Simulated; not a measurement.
**Charge state 0 of V_K in KCl (Fm-3m)**

One charge state (0) of a vacancy in KCl (Fm-3m), run in a cell of 54 host atoms with 1 K taken out.

Main program and level: unnamed code; plane-wave PAW DFT, PBEsol; relaxation and single points of a defect supercell.

## 1. The starting structure

The cell holds 53 atoms: 26 K and 27 Cl. Its edges and angles: a = 13.243 Å, b = 13.243 Å, c = 13.243 Å, α = 60.0°, β = 60.0°, γ = 60.0°. It derives from KCl (space group Fm-3m). Nearest the centre at fractional (0.667, 0.667, 0.333): Cl28 at 3.12 Å, Cl44 at 3.12 Å, Cl32 at 3.12 Å, Cl46 at 3.12 Å, Cl34 at 3.12 Å, Cl50 at 3.12 Å, K45 at 4.41 Å, K9 at 4.41 Å.

The host's dielectric constants go in as inputs: 2.38 for the electrons alone, 5.25 with the ions, from a response run on this crystal (DFPT, PBEsol) at that run's own cell.

The cell's shortest repeat is 13.2 Å.

The run is spin-polarised, with the moment locked to 1 μB.

## 2. Relaxation, PBEsol

Each atom starts 0.05 Å or so off its site in a random direction: a symmetric start keeps its symmetry, and would miss off-centre moves and Jahn–Teller distortions. Forces are taken at one point at (¼, ¼, ¼). The electron count is odd, so at least one spin is unpaired; this run locks the moment at 1 μB.

A first try with fixed occupations did not converge (80 cycles in all, 3 min). This run has a Fermi–Dirac width of 0.01 eV.

q0_M1.relax_smeared/input.yaml reads:

```yaml
crystal:
  lattice:
    - [0.0, 9.36444517, 9.36444517]
    - [9.36444517, 0.0, 9.36444517]
    - [9.36444517, 9.36444517, 0.0]
  atoms:
    - { symbol: K, position: [0.0, 0.0, 0.0] }
    - { symbol: Cl, position: [0.16666667, 0.16666667, 0.16666667] }
    - { symbol: K, position: [0.0, 0.0, 0.33333333] }
    - { symbol: Cl, position: [0.16666667, 0.16666667, 0.5] }
    - { symbol: K, position: [0.0, 0.0, 0.66666667] }
    - { symbol: Cl, position: [0.16666667, 0.16666667, 0.83333333] }
    - { symbol: K, position: [0.0, 0.33333333, 0.0] }
    - { symbol: Cl, position: [0.16666667, 0.5, 0.16666667] }
    - { symbol: K, position: [0.0, 0.33333333, 0.33333333] }
    - { symbol: Cl, position: [0.16666667, 0.5, 0.5] }
    - { symbol: K, position: [0.0, 0.33333333, 0.66666667] }
    - { symbol: Cl, position: [0.16666667, 0.5, 0.83333333] }
    - { symbol: K, position: [0.0, 0.66666667, 0.0] }
    - { symbol: Cl, position: [0.16666667, 0.83333333, 0.16666667] }
    - { symbol: K, position: [0.0, 0.66666667, 0.33333333] }
    - { symbol: Cl, position: [0.16666667, 0.83333333, 0.5] }
    - { symbol: K, position: [0.0, 0.66666667, 0.66666667] }
    - { symbol: Cl, position: [0.16666667, 0.83333333, 0.83333333] }
    - { symbol: K, position: [0.33333333, 0.0, 0.0] }
    - { symbol: Cl, position: [0.5, 0.16666667, 0.16666667] }
    - { symbol: K, position: [0.33333333, 0.0, 0.33333333] }
    - { symbol: Cl, position: [0.5, 0.16666667, 0.5] }
    - { symbol: K, position: [0.33333333, 0.0, 0.66666667] }
    - { symbol: Cl, position: [0.5, 0.16666667, 0.83333333] }
    - { symbol: K, position: [0.33333333, 0.33333333, 0.0] }
    - { symbol: Cl, position: [0.5, 0.5, 0.16666667] }
    - { symbol: K, position: [0.33333333, 0.33333333, 0.33333333] }
    - { symbol: Cl, position: [0.5, 0.5, 0.5] }
    - { symbol: K, position: [0.33333333, 0.33333333, 0.66666667] }
    - { symbol: Cl, position: [0.5, 0.5, 0.83333333] }
    - { symbol: K, position: [0.33333333, 0.66666667, 0.0] }
    - { symbol: Cl, position: [0.5, 0.83333333, 0.16666667] }
    - { symbol: K, position: [0.33333333, 0.66666667, 0.33333333] }
    - { symbol: Cl, position: [0.5, 0.83333333, 0.5] }
    - { symbol: K, position: [0.33333333, 0.66666667, 0.66666667] }
    - { symbol: Cl, position: [0.5, 0.83333333, 0.83333333] }
    - { symbol: K, position: [0.66666667, 0.0, 0.0] }
    - { symbol: Cl, position: [0.83333333, 0.16666667, 0.16666667] }
    - { symbol: K, position: [0.66666667, 0.0, 0.33333333] }
    - { symbol: Cl, position: [0.83333333, 0.16666667, 0.5] }
    - { symbol: K, position: [0.66666667, 0.0, 0.66666667] }
    - { symbol: Cl, position: [0.83333333, 0.16666667, 0.83333333] }
    - { symbol: K, position: [0.66666667, 0.33333333, 0.0] }
    - { symbol: Cl, position: [0.83333333, 0.5, 0.16666667] }
    - { symbol: K, position: [0.66666667, 0.33333333, 0.33333333] }
    - { symbol: Cl, position: [0.83333333, 0.5, 0.5] }
    - { symbol: K, position: [0.66666667, 0.33333333, 0.66666667] }
    - { symbol: Cl, position: [0.83333333, 0.5, 0.83333333] }
    - { symbol: K, position: [0.66666667, 0.66666667, 0.0] }
    - { symbol: Cl, position: [0.83333333, 0.83333333, 0.16666667] }
    - { symbol: Cl, position: [0.83333333, 0.83333333, 0.5] }
    - { symbol: K, position: [0.66666667, 0.66666667, 0.66666667] }
    - { symbol: Cl, position: [0.83333333, 0.83333333, 0.83333333] }
  host:
    repeats: [3, 3, 3]
    atoms:
      - { symbol: K, position: [0.0, 0.0, 0.0] }
      - { symbol: Cl, position: [0.5, 0.5, 0.5] }
basis:
  ecutwfc: 420
  xc_grid: 2
hamiltonian:
  xc: pbesol
kpoints:
  mp_grid: { grid: [1, 1, 1], shift: [0.25, 0.25, 0.25] }
magnetization:
  spin_polarized: true
  initial_magnetization: 1
  spin_locking: { lock_magnetization: hard }
scf:
  occupations: { method: fermi_dirac, width: 0.01 }
  max_iter: 80
output:
  forces: true
  charged_corrections:
    epsilon: 2.38
    static_epsilon: 5.25
    defect_position: [0.666667, 0.666667, 0.333333]
relax:
  f_tol: 0.02
  max_steps: 80
  random_displacement: { amplitude: 0.05, seed: 2327 }
checkpoint:
  write: "../q0_M1.relax_smeared.run"
  compress: false
  write_wavefunctions: true
  write_every: 100000
```

Launch:

```sh
$ dft run input.yaml --threads 4 --pin off --max-ram 14131MiB --backend cpu --events-out ev --progress --plain --runs-dir out
```

Numbers of over 12 decimals in the logs are rounded to 6 here.

What it wrote:

```text
[... repeated set-up lines and file paths are left out, and long positions are rounded to six places ...]
Engine: dft, aarch64-unknown-linux-gnu
Pseudopotentials: kind: paw
Pseudopotential: K, paw, valence charge 9, recommended cutoff 420 eV (normal), K.paw
Pseudopotential: Cl, paw, valence charge 7, recommended cutoff 420 eV (normal), Cl.paw
Functional definition: PBEsol
  exchange = pbesol_x
  correlation = pbesol_c
Crystal: 53 atoms, lattice volume = 1642.389 Å³
Basis set: ecut = 420 eV, 32143 PW (Γ), exchange–correlation on 180×180×180 points (8 copies of the dense FFT grid, shifted against one another)
Bands: 265, of which v1, the nominal top of the filled ones, is band 212 counted from 1 (211 counted from 0)
Symmetry: 1 space group operations
k-points: 1
Non-local potential: K, projectors of the file, l = 0: 3, l = 1: 2, l = 2: 2
Non-local potential: Cl, projectors of the file, l = 0: 2, l = 1: 2, l = 2: 2
PAW form: soft (Blöchl's): semilocal exchange-correlation on the pseudo side does not see the compensation charge
PAW frozen core: K, regenerated for the run's functional, and the local potential with it (the file was generated under x = pbe(κ = 0.804, μ = 0.219515), c = pbe(β = 0.066725))
PAW frozen core: Cl, regenerated for the run's functional, and the local potential with it (the file was generated under x = pbe(κ = 0.804, μ = 0.219515), c = pbe(β = 0.066725))
PAW one-centre angular grid: K, 110 points (default); XC on 64 Gauss nodes
PAW one-centre angular grid: Cl, 110 points (default); XC on 64 Gauss nodes
Initial density: superposition of atomic densities (chi_scale 0.1, normalization cell, long waves kept (reshape's long-wave potential 0.24 eV rms))
Starting moments: Σ|m| = 1 μB on 53 of 53 sites
Initial wavefunctions: pseudopotential atomic-orbital guess
Functional: x = pbesol(κ = 0.804, μ = 0.123457), c = pbesol(β = 0.046)
SCF iter   1: F=—  HF=-68183.469565 eV  |F-HF|=—  |Δ(HF+E_count)|=         —  Δρ=2.49e-2 (↑2.32e-2 ↓2.49e-2)  dr2=6.46e1  dr2_m=1.16e-1  M=1.000 μB ∫|m|=1.044 μB  β_m=0.30  ethr=3.10e-3  ⟨swp⟩=7.0  Hψ=2202  notcnv=0  defer=52
preconditioner: auto → Resta (q_TF=auto, 2.176 Å⁻¹)  ε∞=2.6  [insulator: Δε(μ)=0.055 eV  Ē_g=13.975 eV  σ=0.010 eV  W_gap=0.88  n_scr=282 (ndim 8)  ℏωp=17.6 eV  f_vac=0.008  D(μ)=11.36/eV (n_scr^D=50)  ε∞_Penn≈2.6]
spin=Collinear: Resta preconditioning applied to the charge; magnetization (m = ρ↑ − ρ↓) channel mixes plain (no charge-response kernel on spin).
SCF iter   2: F=—  HF=-68166.515185 eV  |F-HF|=—  |Δ(HF+E_count)|=    1.70e1  Δρ=1.39e-2 (↑1.21e-2 ↓1.39e-2)  dr2=2.11e1  dr2_m=1.05e-1  M=1.000 μB ∫|m|=1.055 μB  β_m=0.46  ethr=3.10e-3  ⟨swp⟩=3.0  Hψ=952  notcnv=0  defer=96
SCF iter   3: F=—  HF=-68159.774246 eV  |F-HF|=—  |Δ(HF+E_count)|=    6.74e0  Δρ=1.11e-2 (↑3.95e-3 ↓1.11e-2)  dr2=7.61e0  dr2_m=3.28e-1  M=1.000 μB ∫|m|=1.111 μB  β_m=0.41  ethr=3.10e-3  ⟨swp⟩=4.0  Hψ=885  notcnv=0  defer=96
SCF iter   4: F=—  HF=-68158.797383 eV  |F-HF|=—  |Δ(HF+E_count)|=   9.77e-1  Δρ=1.03e-2 (↑2.94e-3 ↓1.03e-2)  dr2=5.70e0  dr2_m=3.44e-1  M=1.000 μB ∫|m|=1.108 μB  β_m=0.49  ethr=1.80e-3  ⟨swp⟩=2.0  Hψ=716  notcnv=0  defer=96
SCF iter   5: F=—  HF=-68158.512135 eV  |F-HF|=—  |Δ(HF+E_count)|=   2.85e-1  Δρ=6.66e-3 (↑2.29e-3 ↓6.66e-3)  dr2=2.51e0  dr2_m=1.39e-1  M=1.000 μB ∫|m|=1.086 μB  β_m=0.53  ethr=1.35e-3  ⟨swp⟩=2.0  Hψ=804  notcnv=0  defer=96
SCF iter   6: F=—  HF=-68158.672127 eV  |F-HF|=—  |Δ(HF+E_count)|=   1.60e-1  Δρ=6.78e-3 (↑1.69e-3 ↓6.78e-3)  dr2=2.39e0  dr2_m=1.33e-1  M=1.000 μB ∫|m|=1.097 μB  β_m=0.42  ethr=5.92e-4  ⟨swp⟩=4.0  Hψ=830  notcnv=0  defer=96
SCF iter   7: F=—  HF=-68158.506589 eV  |F-HF|=—  |Δ(HF+E_count)|=   1.66e-1  Δρ=6.36e-3 (↑7.93e-4 ↓6.36e-3)  dr2=1.91e0  dr2_m=1.44e-1  M=1.000 μB ∫|m|=1.083 μB  β_m=0.48  ethr=5.66e-4  ⟨swp⟩=2.0  Hψ=532  notcnv=0  defer=96
SCF iter   8: F=—  HF=-68158.540053 eV  |F-HF|=—  |Δ(HF+E_count)|=   3.35e-2  Δρ=6.72e-3 (↑5.77e-4 ↓6.72e-3)  dr2=2.22e0  dr2_m=1.60e-1  M=1.000 μB ∫|m|=1.099 μB  β_m=0.60  ethr=4.51e-4  ⟨swp⟩=1.5  Hψ=526  notcnv=0  defer=96
SCF iter   9: F=—  HF=-68158.548761 eV  |F-HF|=—  |Δ(HF+E_count)|=   8.71e-3  Δρ=7.04e-3 (↑5.16e-4 ↓7.04e-3)  dr2=2.43e0  dr2_m=1.74e-1  M=1.000 μB ∫|m|=1.094 μB  β_m=0.40  ethr=4.51e-4  ⟨swp⟩=2.5  Hψ=627  notcnv=0  defer=96
SCF iter  10: F=—  HF=-68158.537654 eV  |F-HF|=—  |Δ(HF+E_count)|=   1.11e-2  Δρ=7.40e-3 (↑3.53e-4 ↓7.40e-3)  dr2=2.75e0  dr2_m=1.97e-1  M=1.000 μB ∫|m|=1.098 μB  β_m=0.45  ethr=4.51e-4  ⟨swp⟩=1.5  Hψ=436  notcnv=0  defer=96
SCF iter  11: F=—  HF=-68158.437143 eV  |F-HF|=—  |Δ(HF+E_count)|=   1.01e-1  Δρ=5.60e-3 (↑2.47e-4 ↓5.60e-3)  dr2=1.50e0  dr2_m=1.16e-1  M=1.000 μB ∫|m|=1.064 μB  β_m=0.28  ethr=4.51e-4  ⟨swp⟩=2.0  Hψ=437  notcnv=0  defer=96
SCF iter  12: F=—  HF=-68158.407098 eV  |F-HF|=—  |Δ(HF+E_count)|=   3.00e-2  Δρ=3.81e-3 (↑2.77e-4 ↓3.81e-3)  dr2=6.97e-1  dr2_m=5.33e-2  M=1.000 μB ∫|m|=1.050 μB  β_m=0.39  ethr=3.55e-4  ⟨swp⟩=1.5  Hψ=526  notcnv=0  defer=96
SCF iter  13: F=—  HF=-68158.410692 eV  |F-HF|=—  |Δ(HF+E_count)|=   3.59e-3  Δρ=4.24e-3 (↑2.90e-4 ↓4.24e-3)  dr2=8.92e-1  dr2_m=6.52e-2  M=1.000 μB ∫|m|=1.056 μB  β_m=0.45  ethr=1.65e-4  ⟨swp⟩=3.0  Hψ=451  notcnv=0  defer=96
SCF iter  14: F=—  HF=-68158.389824 eV  |F-HF|=—  |Δ(HF+E_count)|=   2.09e-2  Δρ=4.40e-3 (↑1.57e-4 ↓4.40e-3)  dr2=9.39e-1  dr2_m=7.31e-2  M=1.000 μB ∫|m|=1.049 μB  β_m=0.27  ethr=1.65e-4  ⟨swp⟩=2.0  Hψ=529  notcnv=0  defer=96
SCF iter  15: F=—  HF=-68158.371779 eV  |F-HF|=—  |Δ(HF+E_count)|=   1.80e-2  Δρ=3.39e-3 (↑1.74e-4 ↓3.39e-3)  dr2=5.77e-1  dr2_m=4.34e-2  M=1.000 μB ∫|m|=1.038 μB  β_m=0.44  ethr=1.65e-4  ⟨swp⟩=1.0  Hψ=434  notcnv=0  defer=96
SCF iter  16: F=—  HF=-68158.366594 eV  |F-HF|=—  |Δ(HF+E_count)|=   5.19e-3  Δρ=2.76e-3 (↑1.26e-4 ↓2.76e-3)  dr2=3.76e-1  dr2_m=2.90e-2  M=1.000 μB ∫|m|=1.030 μB  β_m=0.19  ethr=1.36e-4  ⟨swp⟩=1.0  Hψ=434  notcnv=0  defer=96
SCF iter  17: F=—  HF=-68158.362144 eV  |F-HF|=—  |Δ(HF+E_count)|=   4.45e-3  Δρ=1.82e-3 (↑1.45e-4 ↓1.82e-3)  dr2=1.47e-1  dr2_m=1.20e-2  M=1.000 μB ∫|m|=1.028 μB  β_m=0.25  ethr=8.88e-5  ⟨swp⟩=1.0  Hψ=434  notcnv=0  defer=96
SCF iter  18: F=—  HF=-68158.388816 eV  |F-HF|=—  |Δ(HF+E_count)|=   2.67e-2  Δρ=4.18e-3 (↑1.18e-4 ↓4.18e-3)  dr2=8.33e-1  dr2_m=6.49e-2  M=1.000 μB ∫|m|=1.052 μB  β_m=0.31  ethr=3.47e-5  ⟨swp⟩=3.0  Hψ=620  notcnv=0  defer=96  recentre
SCF iter  19: F=—  HF=-68158.360512 eV  |F-HF|=—  |Δ(HF+E_count)|=   2.83e-2  Δρ=1.27e-3 (↑9.47e-5 ↓1.27e-3)  dr2=8.06e-2  dr2_m=5.90e-3  M=1.000 μB ∫|m|=1.027 μB  β_m=0.25  ethr=3.47e-5  ⟨swp⟩=2.5  Hψ=719  notcnv=0  defer=96
[...]
relax step   3: F+E_penalty+E_count = -68158.59686322 eV  Δ(F+E_penalty+E_count) = -3.883e-2 eV  max|allowed force component| = 2.316e-2 eV/Å  Δτ_max = 0.0612 Å  (18 SCF iters, dr2 threshold 7.40e-7 eV, accepted)
SCF iter   1: F=—  HF=-68158.601799 eV  |F-HF|=—  |Δ(HF+E_count)|=         —  Δρ=2.39e-4 (↑1.64e-4 ↓2.39e-4)  dr2=3.47e-3  dr2_m=9.59e-5  M=1.000 μB ∫|m|=1.027 μB  β_m=0.30  ethr=4.75e-5  ⟨swp⟩=5.0  Hψ=1152  notcnv=0  defer=96
SCF iter   2: F=—  HF=-68158.601415 eV  |F-HF|=—  |Δ(HF+E_count)|=   3.85e-4  Δρ=2.43e-4 (↑1.02e-4 ↓2.43e-4)  dr2=3.28e-3  dr2_m=1.62e-4  M=1.000 μB ∫|m|=1.027 μB  β_m=0.32  ethr=8.21e-7  ⟨swp⟩=2.0  Hψ=667  notcnv=0  defer=96
SCF iter   3: F=—  HF=-68158.601474 eV  |F-HF|=—  |Δ(HF+E_count)|=   5.89e-5  Δρ=4.00e-4 (↑6.74e-5 ↓4.00e-4)  dr2=9.08e-3  dr2_m=5.60e-4  M=1.000 μB ∫|m|=1.027 μB  β_m=0.16  ethr=7.74e-7  ⟨swp⟩=2.0  Hψ=497  notcnv=0  defer=96  recentre
SCF iter   4: F=—  HF=-68158.601167 eV  |F-HF|=—  |Δ(HF+E_count)|=   3.07e-4  Δρ=1.66e-4 (↑5.36e-5 ↓1.66e-4)  dr2=1.50e-3  dr2_m=8.60e-5  M=1.000 μB ∫|m|=1.027 μB  β_m=0.17  ethr=7.74e-7  ⟨swp⟩=1.5  Hψ=435  notcnv=0  defer=96
SCF iter   5: F=—  HF=-68158.601092 eV  |F-HF|=—  |Δ(HF+E_count)|=   7.45e-5  Δρ=4.88e-5 (↑3.01e-5 ↓4.88e-5)  dr2=8.47e-5  dr2_m=4.64e-6  M=1.000 μB ∫|m|=1.027 μB  β_m=0.19  ethr=3.54e-7  ⟨swp⟩=2.0  Hψ=484  notcnv=0  defer=96
SCF iter   6: F=—  HF=-68158.598142 eV  |F-HF|=—  |Δ(HF+E_count)|=   2.95e-3  Δρ=3.33e-5 (↑2.39e-5 ↓3.33e-5)  dr2=3.47e-5  dr2_m=1.75e-6  M=1.000 μB ∫|m|=1.027 μB  β_m=0.27  ethr=2.00e-8  ⟨swp⟩=1.0  Hψ=434  notcnv=0  defer=96
SCF iter   7: F=—  HF=-68158.598143 eV  |F-HF|=—  |Δ(HF+E_count)|=   7.49e-7  Δρ=2.47e-5 (↑1.73e-5 ↓2.47e-5)  dr2=2.02e-5  dr2_m=1.06e-6  M=1.000 μB ∫|m|=1.027 μB  β_m=0.39  ethr=8.20e-9  ⟨swp⟩=2.0  Hψ=436  notcnv=0  defer=96
SCF iter   8: F=—  HF=-68158.598146 eV  |F-HF|=—  |Δ(HF+E_count)|=   2.67e-6  Δρ=1.06e-5 (↑5.11e-6 ↓1.06e-5)  dr2=5.61e-6  dr2_m=3.26e-7  M=1.000 μB ∫|m|=1.027 μB  β_m=0.37  ethr=4.77e-9  ⟨swp⟩=2.0  Hψ=532  notcnv=0  defer=96
SCF iter   9: F=—  HF=-68158.598146 eV  |F-HF|=—  |Δ(HF+E_count)|=   7.50e-7  Δρ=8.20e-6 (↑2.47e-6 ↓8.20e-6)  dr2=3.87e-6  dr2_m=2.25e-7  M=1.000 μB ∫|m|=1.027 μB  β_m=0.32  ethr=1.33e-9  ⟨swp⟩=2.0  Hψ=518  notcnv=0  defer=96
SCF iter  10: F=—  HF=-68158.598146 eV  |F-HF|=—  |Δ(HF+E_count)|=   1.09e-7  Δρ=2.76e-6 (↑1.50e-6 ↓2.76e-6)  dr2=3.80e-7  dr2_m=1.90e-8  M=1.000 μB ∫|m|=1.027 μB  β_m=0.44  ethr=9.15e-10  ⟨swp⟩=1.0  Hψ=434  notcnv=0  defer=96
SCF iter  11: F=—  HF=-68158.598147 eV  |F-HF|=—  |Δ(HF+E_count)|=   2.04e-7  Δρ=3.89e-6 (↑7.56e-7 ↓3.89e-6)  dr2=7.87e-7  dr2_m=5.09e-8  M=1.000 μB ∫|m|=1.027 μB  β_m=0.44  ethr=8.99e-11  ⟨swp⟩=2.0  Hψ=652  notcnv=0  defer=96
SCF iter  12: F=—  HF=-68158.598147 eV  |F-HF|=—  |Δ(HF+E_count)|=   3.91e-8  Δρ=4.45e-6 (↑5.51e-7 ↓4.45e-6)  dr2=1.11e-6  dr2_m=6.90e-8  M=1.000 μB ∫|m|=1.027 μB  β_m=0.30  ethr=8.99e-11  ⟨swp⟩=2.0  Hψ=521  notcnv=0  defer=96
SCF iter  13: F=—  HF=-68158.598147 eV  |F-HF|=—  |Δ(HF+E_count)|=   3.57e-8  Δρ=1.57e-6 (↑5.65e-7 ↓1.57e-6)  dr2=1.32e-7  dr2_m=7.28e-9  M=1.000 μB ∫|m|=1.027 μB  β_m=0.30  ethr=8.99e-11  ⟨swp⟩=1.5  Hψ=435  notcnv=0  defer=96
SCF iter  14: F=-68158.598147 eV  HF=-68158.598147 eV  |F-HF|=5.14e-8  |Δ(HF+E_count)|=   1.68e-8  Δρ=1.37e-6 (↑3.96e-7 ↓1.37e-6)  dr2=9.78e-8  dr2_m=6.10e-9  M=1.000 μB ∫|m|=1.027 μB  ethr=2.36e-11  ⟨swp⟩=3.0  Hψ=995  notcnv=0
SCF 4 converged in 14 iterations: F = -68158.598147 eV  dr2 = 9.78e-8
relax step   4: F+E_penalty+E_count = -68158.59814655 eV  Δ(F+E_penalty+E_count) = -1.283e-3 eV  max|allowed force component| = 2.200e-3 eV/Å  Δτ_max = 0.0188 Å  (14 SCF iters, accepted)
NSCF: frozen V_eff on 1 k-points
the band table was solved once a step of the walk had ended and its energy, with any forces and stress, was formed, with the checks that follow a solve (2368 applications of the Hamiltonian). They found nothing against the state; [...]
SCF converged after 14 iterations
Stability checked in part: among states of this total moment the steps that led to this state did not find it unstable. No probe was made; neither looks for a lower state of another moment (fixed_total_moment; see scf.lower_state_search)
Magnetization: 1.0000 μB (212.0000 up, 211.0000 down)
Absolute magnetization: 1.0271 μB (∫|ρ↑−ρ↓|, with the PAW one-centre terms)
Spin contamination: 0.0002 ħ² per cell (⟨S²⟩ above its minimum at these occupations)
Per-site moments (μB) at R_I (Å): [(0.00087632, 1.238413), (0.025105, 1.287937), (-1.8989244397253145e-5, 1.285628), [... 50 left out ...]
Free energy (F): -68158.598147 eV
Harris-Foulkes:  -68158.598147 eV  (|F-HF|=5.14e-8)
Internal energy: -68158.582622 eV  (E = F + TS)
E sigma→0 (E₀):  -68158.590384 eV
Entropy (-TS):   -0.015524 eV (-0.293 meV/atom)
Fermi energy:    0.756989 (↑ 3.394760, ↓ 0.756989) eV
--- Per-component energies (eV) ---
  E_band       = -3458.792917
  E_kinetic    = 10960.945739
  E_local      = -22437.233857  (includes V_loc(G=0)·N_el)
  E_nonlocal   = 1132.313633
  E_hartree    = 7562.545795
  E_xc         = -6344.119393
  E_vxc        = -7548.307129  (∫ρ·V_xc dr)
  E_paw        = -37136.156460  (= ΣΔE_a)
  E_vpaw       = -691.605487  (= ΣTr[D̂ρ^β])
  E_aug_tail   = 0.002441  (compensation charges beyond the density's cutoff)
  E_ewald      = -21901.803202
  E_core_change = 4.922681  (= ΣΔE_core)
  E_smearing   = -0.015524  (= −TS)
  E_closure    = 0.000000  (closes the sum)
  Σ components = -68158.598147   (vs F -68158.598147, Δ=0.00e0)
--- Forces (eV/Å), atoms counted from 1 ---
  atom   1  K      0.00075865     0.00043584     0.00220048
  atom   2  Cl    -0.00051307    -0.00000349     0.00000756
  [... 12 atoms left out ...]
  atom  15  K     -0.00005847    -0.00049143    -0.00099125
  [... 12 atoms left out ...]
  atom  28  Cl     0.00099717     0.00043015     0.00085145
  [... 3 atoms left out ...]
  atom  32  Cl     0.00055887     0.00036707     0.00087133
  atom  33  K      0.00028175     0.00109185     0.00060987
  atom  34  Cl    -0.00078881    -0.00021841    -0.00061981
  atom  35  K     -0.00204487     0.00021284     0.00154582
  [... 3 atoms left out ...]
  atom  39  K     -0.00064807     0.00046017    -0.00046588
  [... 4 atoms left out ...]
  atom  44  Cl     0.00027863     0.00011125     0.00089302
  [... 1 atom left out ...]
  atom  46  Cl     0.00001237    -0.00070428    -0.00036690
  [... 3 atoms left out ...]
  atom  50  Cl    -0.00094818    -0.00069458    -0.00097192
  [... 3 atoms left out ...]
  max |Σ_I F_I| component: 8.68e-5 eV/Å
--- Band table (eV) ---
  k-point 0 ↑: bands = ["-26.2444", "-26.2436", "-26.2402", "-26.2398", [... 257 left out ...] "9.2182", "9.3102", "9.3311", "9.3316"]
  k-point 0 ↓: bands = ["-26.2445", "-26.2436", "-26.2402", "-26.2398", [... 257 left out ...] "9.2257", "9.3176", "9.3372", "9.3377"]
--- Relaxed structure (4 steps of the walk, 4 accepted, 0 SCFs on fresh bases) ---
  F+E_penalty+E_count = -68158.59814655 eV   max|allowed force component| = 2.200e-3 eV/Å
  atoms:
    - { symbol: K, position: [0.001502, 0.002283, -0.001492] }
    - { symbol: Cl, position: [0.166177, 0.167039, 0.167276] }
    [... 12 atoms left out ...]
    - { symbol: K, position: [-0.004107, 0.666988, 0.333664] }
    [... 12 atoms left out ...]
    - { symbol: Cl, position: [0.491175, 0.491909, 0.508622] }
    [... 3 atoms left out ...]
    - { symbol: Cl, position: [0.491173, 0.841859, 0.158687] }
    - { symbol: K, position: [0.336462, 0.666913, 0.333621] }
    - { symbol: Cl, position: [0.491154, 0.842029, 0.508652] }
    - { symbol: K, position: [0.336737, 0.666995, 0.663032] }
    [... 3 atoms left out ...]
    - { symbol: K, position: [0.666129, -0.003271, 0.333656] }
    [... 4 atoms left out ...]
    - { symbol: Cl, position: [0.841075, 0.491986, 0.158701] }
    [... 1 atom left out ...]
    - { symbol: Cl, position: [0.841191, 0.491976, 0.508667] }
    [... 3 atoms left out ...]
    - { symbol: Cl, position: [0.841179, 0.842008, 0.158720] }
    [... 3 atoms left out ...]
```

Wall time 4.3 min (4 threads of Arm Neoverse V2, shared host); peak memory 4.4 GiB; 17 min of CPU time.

[end of part 1 of 2]

[Logs are printed without paths, hosts, clocks, repeated set-up lines and the standing remarks that a program may print on its own settings, such as how far it seeks lower states.]

[Hosts, paths, dates, database ids (printed as entryN), source tags and the programs' standing remarks are cut or masked in the printed files.]

[A defect's name tells the site on which it was built; relaxed atoms can leave that site.]

[For some hosts the program warned that the k-mesh of the response run may be too coarse for force constants and the static dielectric constant; such warnings are not shown here.]
